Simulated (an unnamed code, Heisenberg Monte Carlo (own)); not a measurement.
**BaMn2Bi2: checking a spin model with pencil and paper**

The couplings of BaMn2Bi2 come from one DFT run. What ordering temperature do they give in mean field, and can the program's values be reproduced by hand?

Method: PBE; plane-wave spin-polarised DFT, collinear, default PAW files, exchange couplings from one run's states, in the unnamed code.

Experimental background.

For BaMn2Bi2, ThCr2Si2-type tetragonal (single crystal of about 100 mg), “Magnetic structure and spin excitations in BaMn2Bi2” (2013, arxiv:1310.7317) gives, by single-crystal neutron diffraction: ordering temperature (Neel temperature from (101) magnetic reflection) 387.2 ± 0.4 K.

In doubt: couplings from runs with rigid moments are approximate, which bears on exchange couplings and what follows from them.

## Step 1: The starting structure

The structure is tetragonal, space group I4/mmm (No. 139). Conventional cell: a = 4.493 Å, b = 4.493 Å, c = 14.556 Å, α = 90.00°, β = 90.00°, γ = 90.00°. Ba has 8 Bi at 3.72 Å nearest. Nearest to Mn lie 4 Bi at 2.82 Å. Bi has 4 Mn at 2.82 Å and 4 Ba at 3.72 Å nearest. Farther neighbours are not listed.

## Step 2: What the run gave

input.yaml reads:

```yaml
crystal:
  lattice:
    - [-2.2462852742, 2.2462852742, 7.2781801451]
    - [2.2462852742, -2.2462852742, 7.2781801451]
    - [2.2462852742, 2.2462852742, -7.2781801451]
  atoms:
    - { symbol: Ba, position: [0.0, 0.0, 0.0] }
    - { symbol: Mn, position: [0.25, 0.75, 0.5], spin: 3.9 }
    - { symbol: Mn, position: [0.75, 0.25, 0.5], spin: -3.9 }
    - { symbol: Bi, position: [0.366788, 0.366788, 0.0] }
    - { symbol: Bi, position: [0.633212, 0.633212, 0.0] }
magnetization:
  spin_polarized: true
kpoints:
  mp_grid: { grid: [12, 12, 12] }
  band_path:
    path:
      - [0.0, 0.0, 0.0]
      - [0.0, 0.0, 0.5]
      - [0.25, 0.25, 0.25]
      - [0.0, 0.5, 0.0]
      - [0.0, 0.0, 0.0]
      - [0.5, 0.5, -0.5]
      - [0.2738135546, 0.7261864454, -0.2738135546]
    npoints: 11
hamiltonian:
  xc: pbe
scf:
  occupations: { method: fermi_dirac, width: 0.1 }
  lower_state_search: "off"
output:
  write_bands: true
  eigenstates:
    nscf_kmesh: { grid: [14, 14, 14] }
    top_band: c70
    exchange_couplings: { magnetic: [{ species: Mn }] }
checkpoint:
  read: ground.run
```

Started as:

```console
$ dft run input.yaml --threads 4 --pin off --max-ram 8192MiB --backend cpu --events-out ev --progress --plain --runs-dir out
```

Numbers of over 12 decimals in the logs are rounded to 6 here.

Log:

```text
[...]
k-point 0 ↑: bands = [... 31 lower, 8.7895, 10.0936, 10.0936, 10.3413, 10.7579, 10.8787, 11.4767, 11.5264, ... 8 higher]
  k-point 1 ↑: bands = [... 31 lower, 8.7503, 9.6981, 9.7967, 10.3325, 10.9591, 10.9661, 11.4767, 11.7028, ... 8 higher]
  k-point 2 ↑: bands = [... 31 lower, 8.5978, 9.1992, 9.3405, 10.3083, 10.9841, 11.1521, 11.4958, 11.6572, ... 8 higher]
  k-point 162 ↓: bands = [... 31 lower, 8.8649, 8.8649, 10.0916, 10.0916, 10.5546, 10.6318, 11.4776, 11.6570, ... 8 higher]
[key lines of the parts left out:]
SCF converged after 3 iterations
Magnetization: 0.0000 μB (35.0000 up, 35.0000 down)
Free energy (F): -38541.358503 eV
Fermi energy:    10.425524 eV
```

Elapsed: 9.5 min, on 4 threads of Arm Neoverse V1, shared host; peak memory 3.8 GiB.

No rotation is typed; constrained moments failed or did not fit here, and the run fell back to rigid ones.

This run about the antiferromagnetic state, at rigid moments, gave the couplings below. The convention is E = −Σ J_ij e_i·e_j over ordered pairs of unit vectors, so every pair counts twice and J > 0 favours parallel moments. The Mn atoms that carry the moments see the same couplings, so one of them stands for all; s is +1 for neighbours whose moment is parallel in this state and −1 for opposed ones.

```csv
distance (Å),neighbours z,s,J (meV)
3.18,4,-1,-36.7
4.49,4,+1,-9.5
6.35,4,+1,0.498
7.10,8,-1,0.83
7.28,2,-1,-3.41
```

Shells beyond 7.28 Å are left out: from this cut on the running sum stays, over the next shells, within 2.5 % of the sum out to 11.6 Å, so closeness to the program's value is partly built in; the exercise shows the formula.

## Step 3: Mean-field temperature

Replace the neighbours of one spin by their thermal mean, ⟨e_j⟩ = s_j m ẑ. Since each pair enters the energy twice, the spin feels E = −h e_z with h = 2 J₀ m and J₀ = Σ z s J. A classical unit vector in this field has m = L(h/k_BT), and the Langevin function starts as L(x) ≈ x/3. A solution with m ≠ 0 first appears where 2 J₀/(3 k_BT) = 1.

| distance (Å) | z × s × J | term (meV) | running J₀ (meV) | 2 J₀/3k_B (K) |
| --- | --- | --- | --- | --- |
| 3.18 | 4 × (-1) × (-36.7) | 147 | 147 | 1136 |
| 4.49 | 4 × (+1) × (-9.5) | -38 | 109 | 842 |
| 6.35 | 4 × (+1) × (0.498) | 1.99 | 111 | 857 |
| 7.10 | 8 × (-1) × (0.83) | -6.64 | 104 | 806 |
| 7.28 | 2 × (-1) × (-3.41) | 6.82 | 111 | 859 |

With k_B = 0.08617 meV/K: T = 2 × 111.0 / (3 × 0.08617) = 859 K. The program, summing all shells, gives 867 K.

## Step 4: Energies of other orders

The energy of a collinear order is −Σ z s J a spin, with the signs s of that order. Summed by program over every pair out to 11.6 Å, against the free energies of self-consistent runs at a smearing of 0.1 eV (meV a magnetic atom, above «antiferro +−»; q in fractions of the reciprocal vectors of the smallest cell):

| typed order | from the couplings | self-consistent | largest moment (μB) |
| --- | --- | --- | --- |
| antiferro q=(0,0,1/2) +−+− | 76.3 | 102 | 3.89 |
| antiferro q=(0,1/2,0) +−+− | 114 | 122 | 3.89 |
| ferro ++ | 290 | 246 | 3.87 |

## Step 5: Summary of results

```
J₀ from the table                     : 111 meV
mean-field temperature by hand        : 859 K
mean-field temperature of the program : 867 K
```

What this shows: The table gives J₀ = 111 meV and a mean-field temperature of 859 K, 0.95 % from the program's value. Summed by distance, the neighbours at 3.18 Å support the order most, with 147 meV. The negative terms, 2 of 5, work against the order and lower J₀ by 44.6 meV together. The couplings miss the energies of the other orders by up to 25 %; leaving out the last 1 Å of pairs moves the sums by up to 1.87 meV. Fluctuations lower the estimate: 402 K by Monte Carlo (own code), smoothed heat-capacity peak and 446 K by its susceptibility peak, against 867 K in mean field.

**Limits.** The temperatures are classical; quantum spins would order higher and widen every miss. On simple test lattices, Monte Carlo cells of this size put the heat-capacity peak about 5 % under the transition. This exercise is set only for crystals whose listed pairs give the program's mean-field value within 4 %, so that agreement is no test of the method. Temperatures are for classical spins of fixed length. Couplings at rigid moments can miss size and sign. The cell is a computed entry of a database, at its computed volume; whether it is the phase that this substance takes at low temperature was not checked, so the results belong to this structure alone. The program's own search for lower states was off in the run that this rests on.

Comparison with the measured values:

| quantity | measured | mean field, by hand | Monte Carlo (own code), smoothed heat-capacity peak | its susceptibility peak |
| --- | --- | --- | --- | --- |
| ordering temperature (K) | 387.2 | 859 (+121.7 %) | 402 (+3.8 %) | 446 (+15.1 %) |

Measured values from arxiv:1310.7317 (2013).

**Verdict.** For the ordering temperature, of the levels listed nearest comes Monte Carlo (own code), smoothed heat-capacity peak (+3.8 %) and farthest mean field, by hand (+121.7 %). No cell relaxation is part of this session.

[Logs and program files are shortened in this print: banners, set-up blocks, solver, clock and traceback lines can be left out without a mark of their own.]

[Logs are printed without paths, hosts, clocks, repeated set-up lines and the standing remarks that a program may print on its own settings, such as how far it seeks lower states.]

[Hosts, paths, dates, database ids (printed as entryN), source tags and the programs' standing remarks are cut or masked in the printed files.]

[Where a cell is said to come from a database of computed structures, the database is the Materials Project.]
